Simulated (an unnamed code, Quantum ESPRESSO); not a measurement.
# NbC (Fm-3m): electron–phonon coupling with Quantum ESPRESSO

Wanted: phonons, linewidths and couplings of NbC (Fm-3m) from a second program.

Method: DFT PBE, scalar-relativistic, plane waves, PAW, in the first sound run; inputs show where later runs differ, in the unnamed code and Quantum ESPRESSO 7.5.

**1. The starting structure**

The structure is cubic, space group Fm-3m (No. 225). The conventional cell has a = 4.469 Å, b = 4.469 Å, c = 4.469 Å, α = 90.00°, β = 90.00°, γ = 90.00°. Nearest to Nb lie 6 C at 2.23 Å. Nearest to C lie 6 Nb at 2.23 Å. Farther neighbours are not listed.

**2. Relaxation**

Lattice constant and positions set the bands and the force constants, so the cell is relaxed first.

input.yaml

```yaml
crystal:
  lattice:
    - [0.0, 2.23455, 2.23455]
    - [2.23455, 0.0, 2.23455]
    - [2.23455, 2.23455, 0.0]
  atoms:
    - { symbol: Nb, position: [0.0, 0.0, 0.0] }
    - { symbol: C, position: [0.5, 0.5, 0.5] }
kpoints:
  mp_grid: { grid: [12, 12, 12] }
hamiltonian:
  xc: pbe
scf:
  occupations: { method: gaussian, width: 0.1 }
output:
  forces: true
  stress: true
  eigenvalues: true
relax:
  adjacent_minimum: "off"
  f_tol: 0.005
  max_steps: 80
  cell: { stress_tol: 0.05 }
```

Run with:

```bash
$ dft run input.yaml --threads 4 --pin off --max-ram 8192MiB --backend cpu --events-out ev --progress --plain --runs-dir out
```

Numbers of over 12 decimals in the logs are rounded to 6 here.

The program printed:

```text
[the first part of the log is left out]
  E_hartree    = 214.964873
  E_xc         = -224.984802
  E_vxc        = -274.410212  (∫ρ·V_xc dr)
  E_paw        = -3171.281231  (= ΣΔE_a)
  E_vpaw       = -112.404359  (= ΣTr[D̂ρ^β])
  E_aug_tail   = 0.000018  (compensation charges beyond the density's cutoff)
  E_ewald      = -1543.407513
  E_smearing   = -0.007062  (= −TS)
  E_closure    = 0.000000  (closes the sum)
  Σ components = -4804.310824   (vs F -4804.310824, Δ=0.00e0)
--- Forces (eV/Å), atoms counted from 1 ---
  atom   1  Nb    -0.00000000     0.00000000    -0.00000000
  atom   2  C      0.00000000    -0.00000000     0.00000000
  max |Σ_I F_I| component: 2.60e-29 eV/Å
--- Stress (GPa, compression-positive) ---
       -0.009704      -0.000000      -0.000000
       -0.000000      -0.009704      -0.000000
       -0.000000      -0.000000      -0.009704
  P = ⅓ Tr σ = -0.0097 GPa (-0.097 kbar)
--- Band table (eV; the first three rows and the last of 72) ---
  k-point 0: bands = ["-37.1771", "-12.9058", "-12.9058", "-12.9058", "5.1931", "17.2830", "17.2830", "17.2830", "18.3533", "18.3533", "18.3533", "18.9193", "18.9193"]
  k-point 1: bands = ["-37.1703", "-12.9635", "-12.9112", "-12.9112", "5.3657", "16.5509", "16.8889", "16.8889", "17.7432", "17.7432", "18.7481", "20.2664", "20.2664"]
  k-point 2: bands = ["-37.1518", "-13.1184", "-12.9258", "-12.9258", "5.8562", "15.2827", "15.7655", "15.7655", "18.1076", "18.1076", "19.2185", "22.0168", "22.0168"]
  k-point 71: bands = ["-37.0408", "-13.4021", "-13.4021", "-13.1979", "7.3246", "13.9793", "14.2208", "14.2208", "20.0892", "20.0892", "21.7588", "23.6950", "23.8595"]
--- Relaxed structure (3 steps of the walk, 3 accepted, 1 SCFs on fresh bases) ---
  F+E_penalty+E_count = -4804.31082364 eV   max|allowed force component| = 1.854e-29 eV/Å   (the final SCF, on the basis selected at the relaxed cell)
  cell:  # Å, volume = 22.5608 Å³
    - [0, 2.242719, 2.242719]
    - [2.242719, 0, 2.242719]
    - [2.242719, 2.242719, 0]
  atoms:
    - { symbol: Nb, position: [0, 0, 0] }
    - { symbol: C, position: [0.500000, 0.500000, 0.500000] }
```

Wall time 1.5 s (4 threads of Intel Xeon 6975P-C (Granite Rapids), shared host); peak memory 0.38 GiB.

The steps of the relaxation:

| step | energy less that of the first step (eV) | largest force component (eV/Å) | pressure (GPa) | volume (Å³) |
| --- | --- | --- | --- | --- |
| 1 | 0.0000 | 0.0000 | 3.35 | 22.32 |
| 2 | -0.0014 | 0.0000 | -1.61 | 22.68 |
| 3 | -0.0022 | 0.0000 | -0.03 | 22.56 |
| 4 | -0.0025 | 0.0000 | -0.01 | 22.56 |

The log counts 1 steps on a newly chosen plane-wave basis, not all of them marked here; energy and pressure can jump at such steps.

| conventional cell, symmetrised | before | after | change |
| --- | --- | --- | --- |
| a (Å) | 4.469 | 4.485 | +0.4 % |
| b (Å) | 4.469 | 4.485 | +0.4 % |
| c (Å) | 4.469 | 4.485 | +0.4 % |
| volume (Å³/atom) | 11.16 | 11.28 | +1.1 % |

Final coordinates:

```cif
data_structure
_symmetry_space_group_name_H-M 'P 1'
_symmetry_Int_Tables_number 1
_cell_length_a 3.1717
_cell_length_b 3.1717
_cell_length_c 3.1717
_cell_angle_alpha 60.000
_cell_angle_beta 60.000
_cell_angle_gamma 60.000
_cell_volume 22.56
loop_
_atom_site_label
_atom_site_type_symbol
_atom_site_fract_x
_atom_site_fract_y
_atom_site_fract_z
_atom_site_occupancy
Nb1 Nb 0.00000 0.00000 0.00000 1
C2 C 0.50000 0.50000 0.50000 1
```

Numbers from this step:

| Quantity | Value |
| --- | --- |
| pressure | -0.009704 GPa |
| volume per atom | 11.28 Å³ |
| metallic on mesh | yes |
| gap on the k-mesh | 0 eV |

The largest force is now zero by symmetry and the largest stress component 0.0097 GPa.

**3. Second program, ground state**

ph.x needs a tightly converged ground state on the same k mesh; the cell is that of the step before.

This step: DFT PBE, scalar-relativistic, plane waves, GBRV ultrasoft pseudopotentials (Quantum ESPRESSO 7.5).

pw.in

```
 &control
    calculation='scf',
    prefix='x',
    outdir='./tmp',
    pseudo_dir='./pseudo',
    tprnfor=.true.,
    tstress=.true.,
 /
 &system
    ibrav=0,
    nat=2,
    ntyp=2,
    ecutwfc=52.0,
    ecutrho=416.0,
    occupations='smearing',
    smearing='fd',
    degauss=0.00734986,
    nbnd=18,
 /
 &electrons
    conv_thr=1.0d-11,
    mixing_beta=0.5,
 /
ATOMIC_SPECIES
 Nb     92.9064  Nb.upf
 C      12.0110  C.upf
CELL_PARAMETERS angstrom
     0.000000000    2.242718714    2.242718714
     2.242718714    0.000000000    2.242718714
     2.242718714    2.242718714    0.000000000
ATOMIC_POSITIONS crystal
 Nb     0.000000000   0.000000000   0.000000000
 C      0.500000000   0.500000000   0.500000000
K_POINTS automatic
 12 12 12 0 0 0
```

Run with:

```bash
$ OMP_NUM_THREADS=1 mpirun -n 4 pw.x -nk 4 -in pw.in > pw.x.log
```

The program printed:

```text
Program PWSCF v.7.5

     This program is part of the open-source Quantum ESPRESSO suite
     for quantum simulation of materials; please cite
         "P. Giannozzi et al., J. Phys.:Condens. Matter 21 395502 (2009);
         "P. Giannozzi et al., J. Phys.:Condens. Matter 29 465901 (2017);
         "P. Giannozzi et al., J. Chem. Phys. 152 154105 (2020);
     in publications or presentations arising from this work. More details at

     Message from routine setup:
     using ibrav=0 with symmetry is DISCOURAGED, use correct ibrav instead

     G-vector sticks info
     --------------------
     sticks:   dense  smooth     PW     G-vecs:    dense   smooth      PW
     Sum        1039     511    163                22075     7727    1411

     Using Slab Decomposition

     bravais-lattice index     =            0
     lattice parameter (alat)  =       5.9936  a.u.
     unit-cell volume          =     152.2478 (a.u.)^3
     number of atoms/cell      =            2
     number of atomic types    =            2
     number of electrons       =        17.00
     number of Kohn-Sham states=           18
     kinetic-energy cutoff     =      52.0000  Ry
     charge density cutoff     =     416.0000  Ry
     scf convergence threshold =      1.0E-11
     mixing beta               =       0.5000
     number of iterations used =            8  plain     mixing
     Exchange-correlation= SLA  PW   PBE  PBE
                           (   1   4   3   4   0   0   0)

     celldm(1)=   5.993613  celldm(2)=   0.000000  celldm(3)=   0.000000
     celldm(4)=   0.000000  celldm(5)=   0.000000  celldm(6)=   0.000000

     crystal axes: (cart. coord. in units of alat)
               a(1) = (   0.000000   0.707107   0.707107 )
               a(2) = (   0.707107   0.000000   0.707107 )
               a(3) = (   0.707107   0.707107   0.000000 )

     reciprocal axes: (cart. coord. in units 2 pi/alat)
               b(1) = ( -0.707107  0.707107  0.707107 )
               b(2) = (  0.707107 -0.707107  0.707107 )
               b(3) = (  0.707107  0.707107 -0.707107 )

     PseudoPot. # 1 for Nb read from file:
     ./pseudo/Nb.upf
     Pseudo is Ultrasoft + core correction, Zval = 13.0
     Using radial grid of  887 points,  6 beta functions with:
                l(1) =   0
                l(2) =   0
                l(3) =   1
                l(4) =   1
                l(5) =   2
                l(6) =   2
     Q(r) pseudized with  6 coefficients,  rinner =    1.000   1.000   1.000
                                                       1.000   1.000

     PseudoPot. # 2 for C  read from file:
     ./pseudo/C.upf
     Pseudo is Ultrasoft + core correction, Zval =  4.0
     Using radial grid of  721 points,  4 beta functions with:
                l(1) =   0
                l(2) =   0
                l(3) =   1
                l(4) =   1
     Q(r) pseudized with  8 coefficients,  rinner =    1.100   1.100   1.100

     atomic species   valence    mass     pseudopotential
     Nb               13.00    92.90640     Nb( 1.00)
     C                 4.00    12.01100     C ( 1.00)

     48 Sym. Ops., with inversion, found

   Cartesian axes

     site n.     atom                  positions (alat units)
         1        Nb     tau(   1) = (   0.0000000   0.0000000   0.0000000  )
         2        C      tau(   2) = (   0.7071068   0.7071068   0.7071068  )

     number of k points=    72  Fermi-Dirac smearing, width (Ry)=  0.0073
                       cart. coord. in units 2pi/alat
        k(    1) = (   0.0000000   0.0000000   0.0000000), wk =   0.0011574
        k(    2) = (   0.0589256   0.0589256  -0.0589256), wk =   0.0092593
        k(    3) = (   0.1178511   0.1178511  -0.1178511), wk =   0.0092593
        k(    4) = (   0.1767767   0.1767767  -0.1767767), wk =   0.0092593
        k(    5) = (   0.2357023   0.2357023  -0.2357023), wk =   0.0092593
        k(    6) = (   0.2946278   0.2946278  -0.2946278), wk =   0.0092593
        k(    7) = (  -0.3535534  -0.3535534   0.3535534), wk =   0.0046296
        k(    8) = (   0.1178511   0.0000000  -0.0000000), wk =   0.0069444
        k(    9) = (   0.1767767   0.0589256  -0.0589256), wk =   0.0277778
        k(   10) = (   0.2357023   0.1178511  -0.1178511), wk =   0.0277778
        k(   11) = (   0.2946278   0.1767767  -0.1767767), wk =   0.0277778
        k(   12) = (   0.3535534   0.2357023  -0.2357023), wk =   0.0277778
        k(   13) = (  -0.2946278  -0.4124790   0.4124790), wk =   0.0277778
        k(   14) = (  -0.2357023  -0.3535534   0.3535534), wk =   0.0277778
        k(   15) = (  -0.1767767  -0.2946278   0.2946278), wk =   0.0277778
        k(   16) = (  -0.1178511  -0.2357023   0.2357023), wk =   0.0277778
[...]
k(   65) = (  -0.2357023  -0.4714045   0.7071068), wk =   0.0277778
        k(   66) = (  -0.1767767  -0.4124790   0.6481812), wk =   0.0555556
        k(   67) = (  -0.1178511  -0.3535534   0.5892557), wk =   0.0277778
        k(   68) = (  -0.1178511  -0.4714045   0.7071068), wk =   0.0277778
        k(   69) = (  -0.0589256  -0.4124790   0.6481812), wk =   0.0555556
        k(   70) = (   0.0000000  -0.3535534   0.5892557), wk =   0.0277778
        k(   71) = (  -0.7071068   0.2357023   0.0000000), wk =   0.0138889
        k(   72) = (  -0.7071068   0.3535534   0.0000000), wk =   0.0069444

     Dense  grid:    22075 G-vectors     FFT dimensions: (  40,  40,  40)

     Smooth grid:     7727 G-vectors     FFT dimensions: (  27,  27,  27)

     Check: negative core charge=   -0.000001

     Initial potential from superposition of free atoms

     starting charge      16.9972, renormalised to      17.0000
     Starting wfcs are   17 randomized atomic wfcs +    1 random wfcs

     Self-consistent Calculation

     iteration #  1     ecut=    52.00 Ry     beta= 0.50
     Davidson diagonalization with overlap
     ethr =  1.00E-02,  avg # of iterations =  4.4

     total energy              =    -129.09518258 Ry
     estimated scf accuracy    <       1.07119124 Ry

     iteration #  2     ecut=    52.00 Ry     beta= 0.50
     Davidson diagonalization with overlap
     ethr =  6.30E-03,  avg # of iterations =  1.8

     total energy              =    -129.37298352 Ry
     estimated scf accuracy    <       0.69739737 Ry

     iteration #  3     ecut=    52.00 Ry     beta= 0.50
     Davidson diagonalization with overlap
     ethr =  4.10E-03,  avg # of iterations =  1.0

     total energy              =    -129.50418702 Ry
     estimated scf accuracy    <       0.00867416 Ry

[...]
-36.9924 -13.1847 -12.8079 -12.8079   6.7575  14.1015  14.9552  14.9552
    18.9588  18.9588  19.8795  23.9724  23.9724  27.7057  31.2271  35.7472
    35.7472  36.8328

          k = 0.2357 0.2357-0.2357 (   956 PWs)   bands (ev):

   -36.9669 -13.3833 -12.8277 -12.8277   7.6331  12.8369  14.2433  14.2433
    19.7881  19.7881  20.5862  25.6564  25.6564  26.9365  32.2718  33.5354
    33.5354  38.0194

          k = 0.2946 0.2946-0.2946 (   963 PWs)   bands (ev):

   -36.9481 -13.5251 -12.8421 -12.8421   8.4991  11.7656  13.8098  13.8098
    20.5238  20.5238  21.5403  25.4408  26.9772  26.9772  31.8505  31.8505
    33.3516  40.0615

          k =-0.3536-0.3536 0.3536 (   960 PWs)   bands (ev):

   -36.9412 -13.5762 -12.8474 -12.8474   8.9596  11.2422  13.6644  13.6644
    20.8336  20.8336  22.2424  24.4845  27.5292  27.5292  31.1651  31.1651
    33.8442  41.3501

          k = 0.1179 0.0000-0.0000 (   945 PWs)   bands (ev):

   -37.0341 -12.8213 -12.7866 -12.7866   5.5852  16.4237  17.0432  17.0432
    17.1736  19.1703  19.2164  19.2164  21.1509  26.7180  29.2637  39.1934
    39.1934  40.8822

          k = 0.1768 0.0589-0.0589 (   951 PWs)   bands (ev):

[...]
37.6930  40.1036

          k = 0.2357 0.1179-0.1179 (   952 PWs)   bands (ev):

[...]
35.7938  38.3598

          k = 0.2946 0.1768-0.1768 (   961 PWs)   bands (ev):

[...]
34.3299  38.1566

          k = 0.3536 0.2357-0.2357 (   967 PWs)   bands (ev):

[...]
32.9319  39.7200

          k =-0.2946-0.4125 0.4125 (   964 PWs)   bands (ev):

[...]
33.5176  41.0527

          k =-0.2357-0.3536 0.3536 (   967 PWs)   bands (ev):

[...]
33.4252  40.8510

          k =-0.1768-0.2946 0.2946 (   959 PWs)   bands (ev):

[...]
33.5402  39.0855

          k =-0.1179-0.2357 0.2357 (   955 PWs)   bands (ev):

[...]
k =-0.0589-0.1768 0.1768 (   954 PWs)   bands (ev):

[...]
k =-0.0000-0.1179 0.1179 (   945 PWs)   bands (ev):

[...]
k = 0.2357 0.0000-0.0000 (   962 PWs)   bands (ev):

[...]
k = 0.2946 0.0589-0.0589 (   959 PWs)   bands (ev):

[...]
k = 0.3536 0.1179-0.1179 (   965 PWs)   bands (ev):

[...]
k = 0.4125 0.1768-0.1768 (   971 PWs)   bands (ev):

[...]
k =-0.2357-0.4714 0.4714 (   972 PWs)   bands (ev):

[...]
k =-0.1768-0.4125 0.4125 (   965 PWs)   bands (ev):

[...]
k =-0.1179-0.3536 0.3536 (   969 PWs)   bands (ev):

[...]
k =-0.0589-0.2946 0.2946 (   960 PWs)   bands (ev):

[...]
k = 0.0000-0.2357 0.2357 (   949 PWs)   bands (ev):

[...]
k = 0.3536 0.0000 0.0000 (   982 PWs)   bands (ev):

[...]
k = 0.4125 0.0589-0.0589 (   971 PWs)   bands (ev):

[...]
k = 0.4714 0.1179-0.1179 (   969 PWs)   bands (ev):

[...]
k =-0.1768-0.5303 0.5303 (   963 PWs)   bands (ev):

[...]
k =-0.1179-0.4714 0.4714 (   967 PWs)   bands (ev):

[...]
k =-0.0589-0.4125 0.4125 (   964 PWs)   bands (ev):

[...]
k = 0.0000-0.3536 0.3536 (   975 PWs)   bands (ev):

[...]
k = 0.4714 0.0000-0.0000 (   962 PWs)   bands (ev):

[...]
k = 0.5303 0.0589-0.0589 (   975 PWs)   bands (ev):

[...]
k =-0.1179-0.5893 0.5893 (   966 PWs)   bands (ev):

[...]
k =-0.0589-0.5303 0.5303 (   967 PWs)   bands (ev):

[...]
k = 0.5893 0.0000-0.0000 (   962 PWs)   bands (ev):

[...]
k = 0.0000-0.5893 0.5893 (   961 PWs)   bands (ev):

[...]
k =-0.7071 0.0000 0.0000 (   982 PWs)   bands (ev):

[...]
k = 0.2357 0.1179 0.0000 (   956 PWs)   bands (ev):

[...]
k = 0.2946 0.1768-0.0589 (   956 PWs)   bands (ev):

[...]
k = 0.3536 0.2357-0.1179 (   962 PWs)   bands (ev):

[...]
k = 0.3536 0.1179 0.0000 (   970 PWs)   bands (ev):

[...]
k = 0.4125 0.1768-0.0589 (   966 PWs)   bands (ev):

[...]
k = 0.0000-0.2357 0.3536 (   962 PWs)   bands (ev):

[...]
k = 0.4714 0.1179-0.0000 (   971 PWs)   bands (ev):

[...]
k = 0.0000-0.3536 0.4714 (   957 PWs)   bands (ev):

[...]
k =-0.1179-0.5893 0.7071 (   977 PWs)   bands (ev):

[...]
k =-0.0589-0.5303 0.6482 (   972 PWs)   bands (ev):

[...]
k =-0.0000-0.4714 0.5893 (   974 PWs)   bands (ev):

[...]
k =-0.7071 0.1179-0.0000 (   962 PWs)   bands (ev):

[...]
k =-0.2357-0.4714 0.7071 (   958 PWs)   bands (ev):

[...]
35.6954  37.3639

          k =-0.1768-0.4125 0.6482 (   966 PWs)   bands (ev):

[...]
35.0877  38.0474

          k =-0.1179-0.3536 0.5893 (   960 PWs)   bands (ev):

[...]
34.5278  38.9951

          k =-0.1179-0.4714 0.7071 (   965 PWs)   bands (ev):

[...]
35.6791  37.8198

          k =-0.0589-0.4125 0.6482 (   963 PWs)   bands (ev):

   -36.9096 -13.3275 -13.2093 -13.0272   7.5089  13.7861  14.3922  14.6777
    19.5104  20.7527  21.9616  23.7966  24.5223  30.7265  31.7883  32.1219
    35.5261  38.2275

          k = 0.0000-0.3536 0.5893 (   967 PWs)   bands (ev):

   -36.9119 -13.3046 -13.2396 -13.0010   7.6443  13.4422  14.3663  14.5999
    20.1142  20.1662  22.0130  23.8106  24.9334  30.7532  31.3422  32.2355
    35.5627  37.6262

          k =-0.7071 0.2357 0.0000 (   970 PWs)   bands (ev):

   -36.9074 -13.3701 -13.1543 -13.0555   7.2660  14.3541  14.5584  14.7876
    18.9677  21.2847  21.9164  22.9957  24.5948  30.8279  30.8364  33.0280
    36.1991  37.9201

          k =-0.7071 0.3536 0.0000 (   952 PWs)   bands (ev):

   -36.9073 -13.2630 -13.2630 -13.0594   7.4944  14.1377  14.3770  14.3770
    20.2471  20.2471  21.9184  23.8518  24.0259  31.6203  31.6203  32.1715
    35.4010  38.0940

     the Fermi energy is    18.7470 ev

!    total energy              =    -129.50499717 Ry
     estimated scf accuracy    <          4.2E-13 Ry
     smearing contrib. (-TS)   =      -0.00214818 Ry
     internal energy E=F+TS    =    -129.50284898 Ry

     The total energy is F=E-TS. E is the sum of the following terms:
     one-electron contribution =      -8.85440152 Ry
     hartree contribution      =      14.86367749 Ry
     xc contribution           =     -22.07376508 Ry
     ewald contribution        =    -113.43835988 Ry

     convergence has been achieved in  12 iterations

     Forces acting on atoms (cartesian axes, Ry/au):

     atom    1 type  1   force =     0.00000000    0.00000000   -0.00000000
     atom    2 type  2   force =     0.00000000   -0.00000000   -0.00000000

     Total force =     0.000000     Total SCF correction =     0.000000

     Computing stress (Cartesian axis) and pressure

          total   stress  (Ry/bohr**3)                   (kbar)     P=       -3.72
  -0.00002526  -0.00000000   0.00000000           -3.72       -0.00        0.00
  -0.00000000  -0.00002526  -0.00000000           -0.00       -3.72       -0.00
  -0.00000000   0.00000000  -0.00002526           -0.00        0.00       -3.72

     Writing all to output data dir ./tmp/x.save/ :
     XML data file, charge density, pseudopotentials, collected wavefunctions

   JOB DONE.
```

Hardware: 4 MPI ranks.

Numbers from this step:

```yaml
pressure: -0.3720 GPa
```

With these potentials, mesh and smearing the cell is at -0.37 GPa.

(Part 1 of 5 ends here.)

[Logs are printed without paths, hosts, clocks, repeated set-up lines and the standing remarks that a program may print on its own settings, such as how far it seeks lower states.]

[Hosts, paths, dates, database ids (printed as entryN), source tags and the programs' standing remarks are cut or masked in the printed files.]
